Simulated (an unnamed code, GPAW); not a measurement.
# MgBr2 (model structure) sheet: optical absorption, part 2 of 2

A sheet has no bulk dielectric constant, so the results for MgBr2 (model structure) are given per area. The structure is a model built here, which may or may not match a known phase. The cell is first relaxed with the unnamed code.

GPAW 26.7.0; DFT, PBE, plane-wave PAW (GPAW data sets), scalar-relativistic, RPA, optical limit.

So far: Set-up; Relaxation.

## Step 3: Ground state

The self-consistent density comes first; it also tells whether there is a gap, which decides the occupations and the need for a Drude term.

This step: DFT, PBE, plane-wave PAW (GPAW data sets), scalar-relativistic, ground state (GPAW 26.7.0).

The cell differs from the one that the last finished run ended in (c 29.846 → 19.009 Å).

Contents of gs.py:

```python
from ase import Atoms
from ase.dft.bandgap import bandgap
from gpaw import GPAW, PW, FermiDirac

atoms = Atoms(['Br', 'Br', 'Mg'],
              cell=[[3.884186754614, 0.000000002893, 0.000000000000],
                    [1.942093374801, 3.363804403985, 0.000000000000],
                    [0.000000000000, 0.000000000000, 19.008777510000]],
              scaled_positions=[[0.666666666667, 0.666666666667, 0.420724038500],
                                [0.333333333333, 0.333333333333, 0.579275961500],
                                [1.000000000000, 0.000000000000, 0.500000000000]],
              pbc=[True, True, False])
atoms.calc = GPAW(mode=PW(500), xc='PBE', kpts={'size': (7, 7, 1), 'gamma': True},
                  occupations=FermiDirac(0.05), maxiter=150, txt='gs.txt')
print('energy (eV)', atoms.get_potential_energy())
print('Fermi level (eV)', atoms.calc.get_fermi_level())
print('valence electrons', atoms.calc.get_number_of_electrons())
print('gap (eV)', bandgap(atoms.calc, output=None)[0])
print('direct gap (eV)', bandgap(atoms.calc, direct=True, output=None)[0])
atoms.calc.write('gs.gpw')
```

Command:

```
> OMP_NUM_THREADS=1 python gs.py
```

Numbers of over 12 decimals in the logs are rounded to 6 here.

Output:

```text
__  _  _
 | _ |_)|_||  |
 |__||  | ||/\| - 26.7.0

Versions:
  Python: 3.12.14
  ASE:    3.29.0
  Numpy:  2.5.5
  Scipy:  1.18.1
  Libxc:  7.0.0

Input parameters:
  mode=PW(ecut=500.0),
  kpts=MonkhorstPack(size=(7, 7, 1), gamma=True),
  maxiter=150,
  occupations=Occupations(name='fermi-dirac', width=0.05, fixmagmom=False),
  xc=XC(name='PBE')

Diagonalizing LCAO Hamiltonian
Converting LCAO to pw mode

        Br

            Mg
              Br

Atoms  # Å, Bohr magnetons
|   | symbol |        x |        y |         z |    initial magnetic moments |
| 0 |     Br | 3.884187 | 2.242536 |  7.997450 | ( 0.0000,  0.0000,  0.0000) |
| 1 |     Br | 1.942093 | 1.121268 | 11.011328 | ( 0.0000,  0.0000,  0.0000) |
| 2 |     Mg | 3.884187 | 0.000000 |  9.504389 | ( 0.0000,  0.0000,  0.0000) |

Unit cell  # Å
| periodic |        x |        y |         z |   lengths |    angles |
|      yes | 3.884187 | 0.000000 |  0.000000 |  3.884187 | 90.000000 |
|      yes | 1.942093 | 3.363804 |  0.000000 |  3.884187 | 90.000000 |
|       no | 0.000000 | 0.000000 | 19.008778 | 19.008778 | 60.000000 |

Number of symmetries: 12
Symmetry operations  # r_c * U_cc + t_c -> r_c
|    | kind |            matrix            |
|  0 |  C2  |  1, 0, 0,  1,-1, 0,  0, 0,-1 |
|  1 |  E   |  1, 0, 0,  0, 1, 0,  0, 0, 1 |
|  2 |  S6  |  1,-1, 0,  1, 0, 0,  0, 0,-1 |
|  3 |  σ   |  1,-1, 0,  0,-1, 0,  0, 0, 1 |
|  4 |  σ   |  0, 1, 0,  1, 0, 0,  0, 0, 1 |
|  5 |  S6  |  0, 1, 0, -1, 1, 0,  0, 0,-1 |
|  6 |  C3  |  0,-1, 0,  1,-1, 0,  0, 0, 1 |
|  7 |  C2  |  0,-1, 0, -1, 0, 0,  0, 0,-1 |
|  8 |  C2  | -1, 1, 0,  0, 1, 0,  0, 0,-1 |
|  9 |  C3  | -1, 1, 0, -1, 0, 0,  0, 0, 1 |
| 10 |  i   | -1, 0, 0,  0,-1, 0,  0, 0,-1 |
| 11 |  σ   | -1, 0, 0, -1, 1, 0,  0, 0, 1 |

BZ-sampling:
  Number of BZ points: 49
  Number of IBZ points: 8

  Monkhorst-Pack size: [7, 7, 1]
  Monkhorst-Pack shift: [0, 0, 0]

K-points  # in reciprocal-cell coordinates
|   |                                coordinates |     weight |
| 0 | (  0.00000000,   0.00000000,   0.00000000) | 0.02040816 |
| 1 | (  0.14285714,   0.14285714,   0.00000000) | 0.12244898 |
| 2 | (  0.28571429,   0.14285714,   0.00000000) | 0.12244898 |
| 3 | (  0.28571429,   0.28571429,   0.00000000) | 0.12244898 |
| 4 | (  0.42857143,  -0.28571429,   0.00000000) | 0.12244898 |
| 5 | (  0.42857143,  -0.14285714,   0.00000000) | 0.12244898 |
| 6 | (  0.42857143,   0.28571429,   0.00000000) | 0.24489796 |
| 7 | (  0.42857143,   0.42857143,   0.00000000) | 0.12244898 |

Plane wave coefficients: 6341
Cutoff: 500.0 eV

Spin-components: 1 (collinear spins)
Bands:           16
Projectors:      15
Spin-degeneracy: 2
Datatype:        complex128

Parallelization:
  kpt:    1
  domain: 1
  band:   1

Density:
  Valence electrons: 24.0
  Components: 1
  Grid points: [ 21  21 100]
  Charge: 0.0  # |e|

Potential:
  Grid points: [ 21  21 100]

species:
  Br:
    name:    Bromine
    id:
    Z:       35.0
    valence: 7
    core:    28
    charge:  0.0  # [|e|]
    compensation charges:
      type: gauss
      rc: 0.35  # [Å]
      lmax: 2
    cutoffs:
      filter: 1.98  # [Å]
      core: 2.38  # [Å]
    projectors
    | kind |    occ | energy [eV] | rcut [Å] |
    |   4s |  2.000 |     -20.121 |    1.111 |
    |   4p |  5.000 |      -7.861 |    1.111 |
    |    s |        |       7.091 |    1.111 |
    |    p |        |      19.351 |    1.111 |
    |    d |        |       0.000 |    1.111 |

    Using partial waves for Br as LCAO basis

  Mg:
    name:    Magnesium
    id:
    Z:       12.0
    valence: 10
    core:    2
    charge:  0.0  # [|e|]
    compensation charges:
      type: gauss
      rc: 0.33  # [Å]
      lmax: 2
    cutoffs:
      filter: 1.86  # [Å]
      core: 0.54  # [Å]
    projectors
    | kind |    occ | energy [eV] | rcut [Å] |
    |   2s |  2.000 |     -79.840 |    1.090 |
    |   3s |  2.000 |      -4.705 |    1.090 |
    |   2p |  6.000 |     -46.613 |    1.085 |
    |   3p |  0.000 |      -1.330 |    1.085 |
    |    d |        |       0.000 |    1.037 |

    Using partial waves for Mg as LCAO basis

Reference energy: -147254.140347  # eV

eigensolver:
  PPCG
  Converge bands: occupied
  niter=2

density mixing:
  MSR1-Mixer
  Pratt-step length: 0.05
  Maximum mixing coefficient: 0.75
  Old densities: 10
  SVD Regularization: 0.005
  Good broyden scale: 1.0
  Trust region scale: 1.0
  Backstep threshold: 4.0
  History deletion threshold: 6.0
  Fourier metric: weight=20.0, sigma=0.015

occupation numbers:
  Fermi-Dirac:
    width: 0.0500  # eV

poisson solver:
  ecut: 4000.0  # eV

xc functional:
  name: PBE with 2 nearest neighbor stencil

convergence criteria:
- Maximum [total energy] change in last 3 cyles: 0.0005 eV / valence electron
- Maximum integral of absolute [dens]ity change: 0.0001 electrons / valence electron
- Maximum integral of absolute [eigenst]ate change: 4e-08 eV^2 / valence electron
maximum number of iterations: 150

SCF iterations
|iter     |      energy | eigst |  dens |
|iter:   1||   -9.551705 | -0.05 |       |
|iter:   2||   -9.517776 | -1.75 | -1.30 |
|iter:   3||   -9.384928 | -1.20 | -1.33 |
|iter:   4||   -9.382187 | -1.77 | -1.87 |
|iter:   5||   -9.380593c| -2.42 | -2.21 |
|iter:   6||   -9.381157c| -3.18 | -2.56 |
|iter:   7||   -9.381180c| -3.69 | -3.39 |
|iter:   8||   -9.381186c| -4.02 | -3.92 |
|iter:   9||   -9.381188c| -4.38 | -4.47c|
|iter:  10||   -9.381189c| -4.72 | -5.22c|
|iter:  11||   -9.381190c| -5.13 | -5.46c|
|iter:  12||   -9.381190c| -5.88 | -5.08c|
|iter:  13||   -9.381190c| -6.21 | -5.82c|
|iter:  14||   -9.381190c| -6.53 | -5.89c|
|iter:  15||   -9.381190c| -6.87 | -5.88c|
|iter:  16||   -9.381190c| -7.28 | -6.20c|
|iter:  17||   -9.381190c| -7.56c| -6.63c|

Converged in 17 steps
Energy contributions relative to reference atoms: (reference = -147254.140347)

Energy contributions:
  Kinetic:          10.749937
  Coulomb:         -10.137482
  Zero:             -0.055002
  External:          0.000000
  Xc:               -9.938643
  Entropy:          -0.000000
  Spinorbit:         0.000000
  ----------------------------
  Free energy:      -9.381190
  Extrapolated:     -9.381190

dipole moment: (-8.365632, -4.829900, -0.000029)  # |e|*Ang

Fermi level: -2.241
Eigenvalues  # (at kpt = [0.000, 0.000, 0.000])
| band index |      eig [eV] | occ [0-2] |
|          0 |       -79.069 |     2.000 |
|        ... |               |           |
|          4 |       -18.166 |     2.000 |
|          5 |       -17.673 |     2.000 |
|          6 |        -7.407 |     2.000 |
|          7 |        -5.116 |     2.000 |
|          8 |        -5.031 |     2.000 |
|          9 |        -5.031 |     2.000 |
|         10 |        -4.717 |     2.000 |
|         11 |        -4.717 |     2.000 |
|         12 |         0.057 |     0.000 |
|         13 |         1.310 |     0.000 |
|         14 |         2.445 |     0.000 |
|         15 |         2.450 |     0.000 |

Gap: 4.774 eV
Transition (v -> c):
  (s=0, k=0, n=11, [0.00, 0.00, 0.00]) -> (s=0, k=0, n=12, [0.00, 0.00, 0.00])
No difference between direct/indirect transitions
vacuum-level: 2.710  # V

--- standard output ---
energy (eV) -9.381190
Fermi level (eV) -2.241050
valence electrons 24.0
gap (eV) 4.773725
direct gap (eV) 4.773725
```

This step gave:

* energy: -9.381 eV
* Fermi energy: -2.241 eV
* gap on the k-mesh: 4.774 eV
* direct gap on the mesh: 4.774 eV
* electrons: 24

There is a gap, 4.77 eV on this mesh (points off the mesh can give less), so no carriers' term is needed.

## Step 4: Bands for the response

The response needs many more empty bands than the density does.

This step: DFT, PBE, plane-wave PAW (GPAW data sets), scalar-relativistic, bands at fixed density (GPAW 26.7.0).

Contents of nscf.py:

```python
from ase.dft.bandgap import bandgap
from gpaw import GPAW, FermiDirac

calc = GPAW('gs.gpw').fixed_density(kpts={'size': (24, 24, 1), 'gamma': True}, nbands=58, convergence={'bands': 52},
                                    occupations=FermiDirac(0.001), txt='nscf.txt')
print('gap (eV)', bandgap(calc, output=None)[0])
print('direct gap (eV)', bandgap(calc, direct=True, output=None)[0])
print('top band over the Fermi level (eV)', min(calc.get_eigenvalues(kpt=k)[51] for k in range(len(calc.get_ibz_k_points()))) - calc.get_fermi_level())
calc.write('full.gpw', mode='all')
```

Command:

```
> OMP_NUM_THREADS=1 python nscf.py
```

Output:

```text
Diagonalizing LCAO Hamiltonian
Converting LCAO to pw mode
convergence criteria:
- Maximum integral of absolute [eigenst]ate change: 4e-08 eV^2 / valence electron
maximum number of iterations: 150

SCF iterations
|iter     |      energy | eigst |  dens |
|iter:   1||             | +3.64 |       |
|iter:   2||             | +2.33 |       |
|iter:   3||             | +1.50 |       |
|iter:   4||             | +0.47 |       |
|iter:   5||             | -0.31 |       |
|iter:   6||             | -1.25 |       |
|iter:   7||             | -1.97 |       |
|iter:   8||             | -2.83 |       |
|iter:   9||             | -3.53 |       |
|iter:  10||             | -4.34 |       |
|iter:  11||             | -5.01 |       |
|iter:  12||             | -5.77 |       |
|iter:  13||             | -6.39 |       |
|iter:  14||             | -6.99 |       |
|iter:  15||             | -7.43c|       |
SCF steps: 15
  __  _  _
 | _ |_)|_||  |
 |__||  | ||/\| - 26.7.0

Versions:
  Python: 3.12.14
  ASE:    3.29.0
  Numpy:  2.5.5
  Scipy:  1.18.1
  Libxc:  7.0.0

Input parameters:
  mode=PW(ecut=500.0),
  convergence={'bands': 52},
  gpts=array([ 21,  21, 100]),
  kpts=MonkhorstPack(size=(24, 24, 1), gamma=True),
  maxiter=150,
  nbands=58,
  occupations=Occupations(name='fermi-dirac', width=0.001, fixmagmom=False),
  parallel={},
  xc=XC(name='PBE')

--- standard output ---
gap (eV) 4.773725
direct gap (eV) 4.773725
top band over the Fermi level (eV) 17.775123
```

## Step 5: Dielectric function, RPA

Local fields let the induced charge screen the field inside the cell, which as a rule lowers ε, most along directions where the density is uneven.

This step: DFT, PBE, plane-wave PAW (GPAW data sets), scalar-relativistic, RPA, optical limit (GPAW 26.7.0).

Contents of df.py:

```python
from gpaw.response.df import DielectricFunction

df = DielectricFunction('full.gpw', frequencies={'type': 'nonlinear', 'domega0': 0.03, 'omega2': 8},
                        ecut=50,
                        eta=0.1,
                        nbands=52,
                        truncation='2D',
                        txt='df.txt')
for direction in ['x', 'z']:
    df.get_polarizability(xc='RPA', direction=direction, filename=f'df_{direction}.csv')
```

Command:

```
> OMP_NUM_THREADS=1 python df.py
```

Output:

```text
Using integrator: PointIntegrator
NonLinearFrequencyDescriptor(from 0.000 to 97.120 eV, 538 points)
Nonperiodic BCs:  [False False  True]
Using integrator: PointIntegrator
NonLinearFrequencyDescriptor(from 0.000 to 97.120 eV, 538 points)
Nonperiodic BCs:  [False False  True]

Calculating chi0 body with:
    Ground state adapter containing:
    Number of spins: 1
    Number of kpoints: 576
    Number of irreducible kpoints: 61
    Number of completely occupied states: 12
    Number of partially occupied states: 12

    Linear response parametrization:
    q_c: [0.0, 0.0, 0.0]
    Number of frequency points: 538
    Planewave cutoff: 50.0
    Number of bands: 52
    Number of planewaves: 189
    Broadening (eta): 0.1

Integrating chi0 body.

Symmetries of q_c:
    Direct symmetries (Uq -> q): 12
    Indirect symmetries (TUq -> q): 0
In total 12 allowed symmetries.

61 groups of equivalent kpoints. 89.409722% reduction.

Integral kind: spectral function

Calculating chi0 optical extensions with:
    Ground state adapter containing:
    Number of spins: 1
    Number of kpoints: 576
    Number of irreducible kpoints: 61
    Number of completely occupied states: 12
    Number of partially occupied states: 12

    Linear response parametrization:
    Number of frequency points: 538
    Planewave cutoff: 50.0
    Number of bands: 52
    Number of planewaves: 189
    Broadening (eta): 0.1
Integrating chi0 head and wings.

Symmetries of q_c:
    Direct symmetries (Uq -> q): 12
    Indirect symmetries (TUq -> q): 0
In total 12 allowed symmetries.

61 groups of equivalent kpoints. 89.409722% reduction.

Integral kind: spectral function wings
```

This step gave:

```
static polarisability along x : 1.106 Å
strongest absorbance peak     : 7.254 eV
peak absorbance               : 12.98 %
```

Some rows of df_x.csv (energy; Re and Im without local fields; Re and Im with them):

```text
0.000000, 1.395173, -0.000000, 1.106163, -0.000000
0.460735, 1.399899, 0.002062, 1.109734, 0.001558
0.943989, 1.415287, 0.004343, 1.121370, 0.003285
1.451455, 1.443949, 0.007029, 1.143066, 0.005325
1.984998, 1.490137, 0.010431, 1.178107, 0.007925
2.546682, 1.561161, 0.015148, 1.232206, 0.011570
3.138794, 1.670890, 0.022572, 1.316411, 0.017415
3.763875, 1.851042, 0.037131, 1.456817, 0.029289
4.424758, 2.218208, 0.092388, 1.754803, 0.077654
5.124608, 2.400870, 0.698014, 1.843229, 0.642183
5.866977, 2.849227, 0.851192, 2.051489, 0.726207
6.655862, 3.446119, 3.388064, 2.547587, 2.185205
7.495775, 0.288482, 3.259865, 0.082292, 2.629351
8.391833, 0.723072, 2.576395, 0.369190, 1.549415
9.349861, -0.388461, 2.690236, -0.046827, 1.606736
10.376517, -1.942692, 1.993030, -0.578848, 2.105350
11.479449, -1.101752, 1.153451, -0.596049, 1.085512
12.667487, -0.884745, 0.888216, -0.408418, 0.697981
13.950874, -0.863829, 0.400441, -0.680398, 0.626078
15.341572, -0.616477, 0.374353, -0.440730, 0.419124
16.853625, -0.500653, 0.297604, -0.346621, 0.310906
```

The absorbance of the free sheet, E ∥ x has structure finer than the step of the table below, so its rows give means over 0.5 eV, whole bins alone (the curve runs from 0 to 17.7 eV). Peaks (eV: height): 7.27: 13.0, 9.22: 9.55, 10.17: 12.4, 13.25: 7.01.

Values under the direct gap are tails of Lorentzian lines. The absorbance of the free sheet, E ∥ x by photon energy; means over each step:

| photon energy (eV) | absorbance of the free sheet, E ∥ x (%) |
| --- | --- |
| 0.5 | 5.9e-4 |
| 1.0 | 0.00228 |
| 1.5 | 0.00537 |
| 2.0 | 0.0103 |
| 2.5 | 0.0180 |
| 3.0 | 0.0305 |
| 3.5 | 0.0523 |
| 4.0 | 0.100 |
| 4.5 | 0.364 |
| 5.0 | 1.90 |
| 5.5 | 2.30 |
| 6.0 | 2.93 |
| 6.5 | 6.21 |
| 7.0 | 11.1 |
| 7.5 | 10.8 |
| 8.0 | 8.19 |
| 8.5 | 8.43 |
| 9.0 | 8.97 |
| 9.5 | 8.56 |
| 10.0 | 11.2 |
| 10.5 | 11.1 |
| 11.0 | 7.71 |
| 11.5 | 7.19 |
| 12.0 | 6.46 |
| 12.5 | 5.26 |
| 13.0 | 6.57 |
| 13.5 | 6.51 |
| 14.0 | 5.12 |
| 14.5 | 3.77 |
| 15.0 | 3.82 |
| 15.5 | 3.82 |
| 16.0 | 3.59 |
| 16.5 | 3.25 |
| 17.0 | 3.17 |

The Im polarisability per area has structure finer than the step of the table below, so its rows give means over 0.5 eV, whole bins alone (the curve runs from 0 to 17.7 eV). Peaks (eV: height): E ∥ x 7.27: 3.24, 10.17: 2.20; E ∥ z 14.68: 0.615.

Values under the direct gap are tails of Lorentzian lines. Im polarisability per area against photon energy; means over each step:

| photon energy (eV) | E ∥ x (Å) | E ∥ z (Å) |
| --- | --- | --- |
| 0.5 | 0.00170 | 1.4e-4 |
| 1.0 | 0.00351 | 2.8e-4 |
| 1.5 | 0.00556 | 4.3e-4 |
| 2.0 | 0.00804 | 6.0e-4 |
| 2.5 | 0.0113 | 7.8e-4 |
| 3.0 | 0.0159 | 0.00100 |
| 3.5 | 0.0234 | 0.00128 |
| 4.0 | 0.0391 | 0.00168 |
| 4.5 | 0.126 | 0.00243 |
| 5.0 | 0.607 | 0.00727 |
| 5.5 | 0.672 | 0.0216 |
| 6.0 | 0.789 | 0.0287 |
| 6.5 | 1.60 | 0.0366 |
| 7.0 | 2.81 | 0.0325 |
| 7.5 | 2.56 | 0.0722 |
| 8.0 | 1.76 | 0.0771 |
| 8.5 | 1.70 | 0.0763 |
| 9.0 | 1.72 | 0.115 |
| 9.5 | 1.55 | 0.158 |
| 10.0 | 1.99 | 0.134 |
| 10.5 | 1.89 | 0.127 |
| 11.0 | 1.20 | 0.123 |
| 11.5 | 1.06 | 0.135 |
| 12.0 | 0.907 | 0.155 |
| 12.5 | 0.699 | 0.215 |
| 13.0 | 0.851 | 0.202 |
| 13.5 | 0.812 | 0.289 |
| 14.0 | 0.608 | 0.420 |
| 14.5 | 0.425 | 0.572 |
| 15.0 | 0.416 | 0.526 |
| 15.5 | 0.403 | 0.386 |
| 16.0 | 0.366 | 0.397 |
| 16.5 | 0.320 | 0.509 |
| 17.0 | 0.302 | 0.604 |

Table of Re polarisability per area by photon energy:

| photon energy (eV) | E ∥ x (Å) | E ∥ z (Å) |
| --- | --- | --- |
| 0.0 | 1.11 | 0.327 |
| 0.5 | 1.11 | 0.327 |
| 1.0 | 1.12 | 0.328 |
| 1.5 | 1.15 | 0.330 |
| 2.0 | 1.18 | 0.332 |
| 2.5 | 1.23 | 0.336 |
| 3.0 | 1.29 | 0.340 |
| 3.5 | 1.39 | 0.346 |
| 4.0 | 1.53 | 0.353 |
| 4.5 | 1.82 | 0.363 |
| 5.0 | 1.89 | 0.379 |
| 5.5 | 1.89 | 0.387 |
| 6.0 | 2.07 | 0.395 |
| 6.5 | 2.75 | 0.394 |
| 7.0 | 1.83 | 0.421 |
| 7.5 | 0.0739 | 0.439 |
| 8.0 | 0.275 | 0.422 |
| 8.5 | 0.505 | 0.429 |
| 9.0 | 0.185 | 0.483 |
| 9.5 | 0.0926 | 0.422 |
| 10.0 | 0.239 | 0.420 |
| 10.5 | -0.730 | 0.411 |
| 11.0 | -0.783 | 0.462 |
| 11.5 | -0.601 | 0.476 |
| 12.0 | -0.696 | 0.502 |
| 12.5 | -0.488 | 0.537 |
| 13.0 | -0.389 | 0.565 |
| 13.5 | -0.617 | 0.610 |
| 14.0 | -0.675 | 0.627 |
| 14.5 | -0.543 | 0.528 |
| 15.0 | -0.443 | 0.319 |
| 15.5 | -0.432 | 0.319 |
| 16.0 | -0.422 | 0.481 |
| 16.5 | -0.370 | 0.468 |
| 17.0 | -0.329 | 0.406 |
| 17.5 | -0.263 | 0.385 |

## Step 6: Results

```yaml
static_polarisability_along_x: 1.11 Å
strongest_absorbance_peak: 7.25 eV
peak_absorbance: 13.0 %
```

**Reading.** At this level (PBE, RPA) the MgBr2 sheet has a static in-plane polarisability of 1.11 Å and absorbs 0.0 % of green light at normal incidence. In the base run the highest peak of the absorbance is 13.0 % of normally incident light, at 7.25 eV (E ∥ x, up to 18 eV). On the mesh the gap is 4.77 eV and the least direct gap 4.77 eV. Excitons and phonon-assisted transitions are missing; PBE gaps are as a rule too small, which pulls the onset down and the polarisability up. The sum runs over mesh points, so small or evenly spaced maxima can still be ripples of the mesh. The curves end at 18 eV, about where the summed bands run out. GPAW gives the polarisability directly, with the Coulomb interaction cut off across the sheet.

[Machine, clock and banner lines and Python warnings are left out of the logs.]

[Logs are printed without paths, hosts, clocks, repeated set-up lines and the standing remarks that a program may print on its own settings, such as how far it seeks lower states.]

[Hosts, paths, dates, database ids (printed as entryN), source tags and the programs' standing remarks are cut or masked in the printed files.]
